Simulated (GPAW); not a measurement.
# Mg2Si (Fm-3m): dielectric function

Wanted: the dielectric function of Mg2Si (Fm-3m), with cost.

Calculated with GPAW 26.7.0; PBE and many-body steps on it, plane waves.

Most raw output is cut from this account.

### 1. Set-up

The structure is cubic, space group Fm-3m (No. 225). The conventional cell has a = 6.350 Å, b = 6.350 Å, c = 6.350 Å, α = 90.00°, β = 90.00°, γ = 90.00°. Nearest to Mg lie 4 Si at 2.75 Å. Nearest to Si lie 8 Mg at 2.75 Å. Farther neighbours are not listed.

Coordinates:

```cif
data_structure
_symmetry_space_group_name_H-M 'Fm-3m'
_symmetry_Int_Tables_number 225
_cell_length_a 6.3500
_cell_length_b 6.3500
_cell_length_c 6.3500
_cell_angle_alpha 90.000
_cell_angle_beta 90.000
_cell_angle_gamma 90.000
_cell_volume 256.05
loop_
_atom_site_label
_atom_site_type_symbol
_atom_site_symmetry_multiplicity
_atom_site_Wyckoff_symbol
_atom_site_fract_x
_atom_site_fract_y
_atom_site_fract_z
_atom_site_occupancy
Mg1 Mg 8 c 0.25000 0.75000 0.75000 1
Si1 Si 4 a 0.00000 0.00000 0.00000 1
```

The cell and positions come from the Crystallography Open Database and are kept as given unless a step says otherwise.

### 2. Empty states on the mesh, 8×8×8 mesh, 85 bands

This step: GPAW 26.7.0; DFT, PBE, plane waves, PAW.

The sums over transitions need many empty states on a uniform mesh; this step solves for them.

run.py reads:

```python
import json
import numpy as np
from gpaw.mpi import world
from gpaw import GPAW

calc = GPAW('gs.gpw').fixed_density(kpts={'size': (8, 8, 8), 'gamma': True},
    nbands=99,
    convergence={'bands': 85},
    txt='nscf.txt')
calc.write('full.gpw', mode='all')
res = {}
kpts = calc.get_ibz_k_points()
res['kpts'] = kpts
res['eigenvalues'] = [calc.get_eigenvalues(kpt=k) for k in range(len(kpts))]
res['n_electrons'] = calc.get_number_of_electrons()

if world.rank == 0:
    with open('result.json', 'w') as f:
        json.dump(res, f, default=lambda x: x.tolist())
```

The run is started by

```bash
> mpirun -n 8 gpaw python run.py
```

It took 17 s on 8 MPI ranks of Arm Neoverse V2, shared host; peak memory 1.4 GiB; 2.3 min of CPU time.

This step gave:

| Item | Value |
| --- | --- |
| gap | 0.2040 eV |
| k of the valence top | 0, 0, 0 |
| k of the conduction bottom | 0.5, 0.5, 0 |
| least direct gap | 1.883 eV |
| k points computed | 29 |
| lowest point of the top converged band, above the valence top | 53.8733 eV |

On this mesh the gap is 0.204 eV.

### 3. RPA response

The response function is computed on a frequency grid, with local fields up to the given cutoff.

This step: linear response, RPA, on PBE, plane waves, PAW.

run.py reads:

```python
import json
import numpy as np
from gpaw.mpi import world
from gpaw.response.df import DielectricFunction

df = DielectricFunction('full.gpw',
    ecut=50,
    nbands=85,
    eta=0.2,
    frequencies={'type': 'nonlinear', 'domega0': 0.05, 'omega2': 10.0},
    intraband=False,
    txt='df.txt')
res = {'optical': {}, 'eels': []}
for d in 'x':
    y0, y = df.get_dielectric_function(direction=d, xc='RPA', filename=None)
    res['optical'][d] = [y0.real, y0.imag, y.real, y.imag]
res['w'] = df.get_frequencies()
for q_c in [[0.125, 0, 0], [0.25, 0, 0], [0.5, 0, 0], [0.75, 0, 0], [1.25, 0, 0]]:
    res['eels'].append(df.get_eels_spectrum(q_c=q_c, xc='RPA', filename=None))

if world.rank == 0:
    with open('result.json', 'w') as f:
        json.dump(res, f, default=lambda x: x.tolist())
```

The run is started by

```bash
> mpirun -n 8 gpaw python run.py
```

The job ended after 20 s (8 MPI ranks; peak memory 2.2 GiB).

Numbers from this step:

```
ε at zero frequency           : 15.79
the same without local fields : 18.24
```

The static value is 15.79.

The ε₂ has structure finer than the step of the table below, so its rows give means over 1 eV, whole bins alone (the curve runs from 0 to 39.8 eV). Peaks (eV: height): xx, no local fields 2.6: 47.4; xx, local fields 2.6: 39.9.

RPA, broadening 0.2 eV. The ε₂ by photon energy; means over each step:

```csv
photon energy (eV),"xx, no local fields","xx, local fields"
1,1.82,1.48
2,22.7,18.0
3,26.2,22.3
4,13.2,12.0
5,4.90,5.60
6,2.06,2.42
7,1.47,1.88
8,0.710,1.11
9,0.392,0.554
10,0.316,0.437
11,0.214,0.323
12,0.149,0.205
13,0.135,0.174
14,0.106,0.184
15,0.0808,0.133
16,0.0660,0.115
17,0.0551,0.101
18,0.0455,0.0929
19,0.0425,0.108
20,0.0294,0.0956
21,0.0269,0.0855
22,0.0229,0.0611
23,0.0178,0.0501
24,0.0148,0.0359
25,0.0152,0.0293
26,0.0133,0.0229
27,0.0117,0.0184
28,0.0152,0.0151
29,0.0157,0.0169
30,0.0100,0.0124
31,0.00990,0.0123
32,0.00860,0.0107
33,0.00829,0.0103
34,0.00724,0.00903
35,0.00684,0.00855
36,0.00739,0.00947
37,0.00686,0.00896
38,0.00594,0.00764
39,0.00570,0.00708
```

Optical limit, local fields. Table of loss function, xx by energy loss; read off at these points:

```csv
energy loss (eV),"loss function, xx"
0.0,0
1.0,0.00361
2.0,0.0154
3.0,0.0447
4.0,0.0659
5.0,0.0759
6.0,0.132
7.0,0.244
8.0,0.185
9.0,0.328
10.0,0.610
11.0,1.02
12.0,3.35
12.8,6.10
13.0,5.46
14.0,3.00
15.0,1.40
16.0,0.752
17.0,0.456
18.0,0.317
19.0,0.310
20.0,0.282
21.0,0.227
22.0,0.138
23.0,0.107
24.0,0.0685
25.0,0.0560
26.0,0.0388
27.0,0.0302
28.0,0.0232
29.0,0.0271
30.0,0.0166
31.0,0.0173
32.0,0.0146
33.0,0.0140
34.0,0.0113
35.0,0.0107
36.0,0.0124
37.0,0.0108
38.0,0.00922
39.0,0.00827
```

RPA, local fields; q along the first reciprocal vector. The -Im 1/eps(q) by energy loss; read off at these points:

```csv
energy loss (eV),q = 0.214 1/A,q = 0.428 1/A,q = 0.857 1/A,q = 1.285 1/A,q = 2.142 1/A
0.0,0,0,0,0,0
2.0,0.0115,0.0101,0.0106,0.00752,0.0134
4.0,0.0494,0.0469,0.0379,0.0485,0.0623
6.0,0.119,0.0985,0.134,0.190,0.119
8.0,0.272,0.250,0.203,0.172,0.108
10.0,0.548,0.468,0.432,0.260,0.135
12.0,3.08,1.75,0.852,0.468,0.174
12.6,4.57,3.02,1.05,0.481,0.170
13.6,3.88,4.10,1.14,0.515,0.177
14.0,2.85,3.55,1.24,0.549,0.192
15.4,1.01,1.54,2.67,0.798,0.238
16.0,0.793,1.22,2.59,1.02,0.260
18.0,0.348,0.441,1.07,1.45,0.262
20.0,0.242,0.238,0.407,1.30,0.359
22.0,0.139,0.114,0.164,0.560,0.319
24.0,0.0672,0.0637,0.0959,0.284,0.315
26.0,0.0468,0.0493,0.0650,0.143,0.411
28.0,0.0278,0.0343,0.0476,0.108,0.461
30.0,0.0203,0.0244,0.0353,0.0607,0.319
32.0,0.0173,0.0198,0.0272,0.0435,0.247
34.0,0.0151,0.0168,0.0220,0.0291,0.192
36.0,0.0137,0.0137,0.0181,0.0216,0.152
38.0,0.0112,0.0115,0.0179,0.0223,0.160
```

### 4. ALDA response

This step: linear response, ALDA, on PBE, plane waves, PAW.

run.py: that of step 3 with these lines changed.

```diff
@@ -14,7 +14,7 @@
 for d in 'x':
-    y0, y = df.get_dielectric_function(direction=d, xc='RPA', filename=None)
+    y0, y = df.get_dielectric_function(direction=d, xc='ALDA', filename=None)
     res['optical'][d] = [y0.real, y0.imag, y.real, y.imag]
 res['w'] = df.get_frequencies()
-for q_c in [[0.125, 0, 0], [0.25, 0, 0], [0.5, 0, 0], [0.75, 0, 0], [1.25, 0, 0]]:
-    res['eels'].append(df.get_eels_spectrum(q_c=q_c, xc='RPA', filename=None))
+for q_c in [[0.5, 0, 0]]:
+    res['eels'].append(df.get_eels_spectrum(q_c=q_c, xc='ALDA', filename=None))
```

The run is started by

```bash
> mpirun -n 8 gpaw python run.py
```

It took 7.8 s on 8 MPI ranks; peak memory 2.2 GiB.

Numbers from this step:

- ε at zero frequency: 16.71
- the same without local fields: 18.24

The static value is 16.71.

### 5. RPA response, local-field cutoff (8×8×8 mesh, 85 bands, screening to 5 eV, broadening 0.2 eV)

This step: linear response, RPA, on PBE, plane waves, PAW.

run.py: that of step 4 with these lines changed.

```diff
@@ -6,3 +6,3 @@
 df = DielectricFunction('full.gpw',
-    ecut=50,
+    ecut=5,
     nbands=85,
@@ -14,3 +14,3 @@
 for d in 'x':
-    y0, y = df.get_dielectric_function(direction=d, xc='ALDA', filename=None)
+    y0, y = df.get_dielectric_function(direction=d, xc='RPA', filename=None)
     res['optical'][d] = [y0.real, y0.imag, y.real, y.imag]
@@ -18,3 +18,3 @@
 for q_c in [[0.5, 0, 0]]:
-    res['eels'].append(df.get_eels_spectrum(q_c=q_c, xc='ALDA', filename=None))
+    res['eels'].append(df.get_eels_spectrum(q_c=q_c, xc='RPA', filename=None))
```

The run is started by

```bash
> mpirun -n 8 gpaw python run.py
```

The job ended after 6.4 s (8 MPI ranks; peak memory 1.9 GiB; 50 s of CPU time).

Numbers from this step:

```yaml
eps_at_zero_frequency: 18.24
the_same_without_local_fields: 18.24
```

The static value is 18.24.

### 6. RPA response, fewer bands (8×8×8 mesh, 17 bands, screening to 50 eV, broadening 0.2 eV)

run.py: that of step 5 with these lines changed.

```diff
@@ -6,4 +6,4 @@
 df = DielectricFunction('full.gpw',
-    ecut=5,
-    nbands=85,
+    ecut=50,
+    nbands=17,
     eta=0.2,
@@ -17,3 +17,3 @@
 res['w'] = df.get_frequencies()
-for q_c in [[0.5, 0, 0]]:
+for q_c in []:
     res['eels'].append(df.get_eels_spectrum(q_c=q_c, xc='RPA', filename=None))
```

The run is started by

```bash
> mpirun -n 8 gpaw python run.py
```

It took 3.7 s on 8 MPI ranks; peak memory 1 GiB.

Numbers from this step:

* ε at zero frequency: 15.43
* the same without local fields: 18.13

### 7. RPA response, scissors (8×8×8 mesh, 85 bands, screening to 50 eV, broadening 0.2 eV)

run.py: that of step 6 with these lines changed.

```diff
@@ -7,3 +7,3 @@
     ecut=50,
-    nbands=17,
+    nbands=85,
     eta=0.2,
@@ -11,2 +11,3 @@
     intraband=False,
+    eshift=1.0,
     txt='df.txt')
```

The run is started by

```bash
> mpirun -n 8 gpaw python run.py
```

The job ended after 5.3 s (8 MPI ranks; peak memory 2.1 GiB; 41 s of CPU time).

This step gave:

```
ε at zero frequency           : 12.06
the same without local fields : 13.64
```

The static value is 12.06.

The ε₂ has structure finer than the step of the table below, so its rows give means over 2 eV, whole bins alone (the curve runs from 0 to 39.8 eV). Peaks (eV: height): xx, no local fields 3.6: 47.1; xx, local fields 3.6: 39.9.

RPA, broadening 0.2 eV. ε₂ against photon energy; means over each step:

```csv
photon energy (eV),"xx, no local fields","xx, local fields"
2,3.86,3.17
4,25.8,21.5
6,5.65,6.33
8,1.45,1.92
10,0.420,0.635
12,0.226,0.340
14,0.141,0.203
16,0.0815,0.150
18,0.0568,0.110
20,0.0424,0.113
22,0.0275,0.0888
24,0.0191,0.0543
26,0.0157,0.0316
28,0.0129,0.0200
30,0.0153,0.0162
32,0.0102,0.0125
34,0.00847,0.0106
36,0.00736,0.00921
38,0.00712,0.00929
```

### 8. RPA response, no empty band (8×8×8 mesh, 12 bands, screening to 30 eV, broadening 0.2 eV)

run.py: that of step 7 with these lines changed.

```diff
@@ -6,4 +6,4 @@
 df = DielectricFunction('full.gpw',
-    ecut=50,
-    nbands=85,
+    ecut=30,
+    nbands=12,
     eta=0.2,
@@ -11,3 +11,2 @@
     intraband=False,
-    eshift=1.0,
     txt='df.txt')
```

The run is started by

```bash
> mpirun -n 8 gpaw python run.py
```

It took 3.1 s on 8 MPI ranks; peak memory 1 GiB.

Numbers from this step:

```yaml
eps_at_zero_frequency: 1
the_same_without_local_fields: 1
```

The run ended normally, though the input holds a fault or crude settings.

The fault put into this input: no empty band.

### 9. The runs together

Times are wall times on 8 MPI ranks of Arm Neoverse V2, shared host, good to a factor of about two.

```csv
run,ε(0),without local fields,time
RPA response,15.79,18.24,20 s
ALDA response,16.71,18.24,7.8 s
"RPA response, local-field cutoff (8×8×8 mesh, 85 bands, screening to 5 eV, broadening 0.2 eV)",18.24,18.24,6.4 s
"RPA response, fewer bands (8×8×8 mesh, 17 bands, screening to 50 eV, broadening 0.2 eV)",15.43,18.13,3.7 s
"RPA response, scissors (8×8×8 mesh, 85 bands, screening to 50 eV, broadening 0.2 eV)",12.06,13.64,5.3 s
```

### 10. Outcome

| Item | Value |
| --- | --- |
| RPA response | ε(0) 15.79 |
| ALDA response | ε(0) 16.71 |
| RPA response, local-field cutoff (8×8×8 mesh, 85 bands, screening to 5 eV, broadening 0.2 eV) | ε(0) 18.24 |
| RPA response, fewer bands (8×8×8 mesh, 17 bands, screening to 50 eV, broadening 0.2 eV) | ε(0) 15.43 |
| RPA response, scissors (8×8×8 mesh, 85 bands, screening to 50 eV, broadening 0.2 eV) | ε(0) 12.06 |

What this shows: In the optical limit the electronic ε(0) is 15.79, against 18.24 without local fields. ALDA response: ε(0) = 16.71. RPA response, local-field cutoff (8×8×8 mesh, 85 bands, screening to 5 eV, broadening 0.2 eV): ε(0) = 18.24. RPA response, fewer bands (8×8×8 mesh, 17 bands, screening to 50 eV, broadening 0.2 eV): ε(0) = 15.43. RPA response, scissors (8×8×8 mesh, 85 bands, screening to 50 eV, broadening 0.2 eV): ε(0) = 12.06. ε(0) converges slowly with a Γ-centred mesh, and this one is not shown settled. Unless a shift is named, the levels are those of the density functional, and only a kernel with a long-range part can bind an exciton.

[Paths, hosts, dates, memory and timing lines, banners, echoed tables and standing remarks are left out of the program output.]

[Logs are printed without paths, hosts, clocks, repeated set-up lines and the standing remarks that a program may print on its own settings, such as how far it seeks lower states.]

[Runs of the session that timed out or met a known fault of the program may be left out.]

[Hosts, paths, dates, database ids (printed as entryN), source tags and the programs' standing remarks are cut or masked in the printed files.]
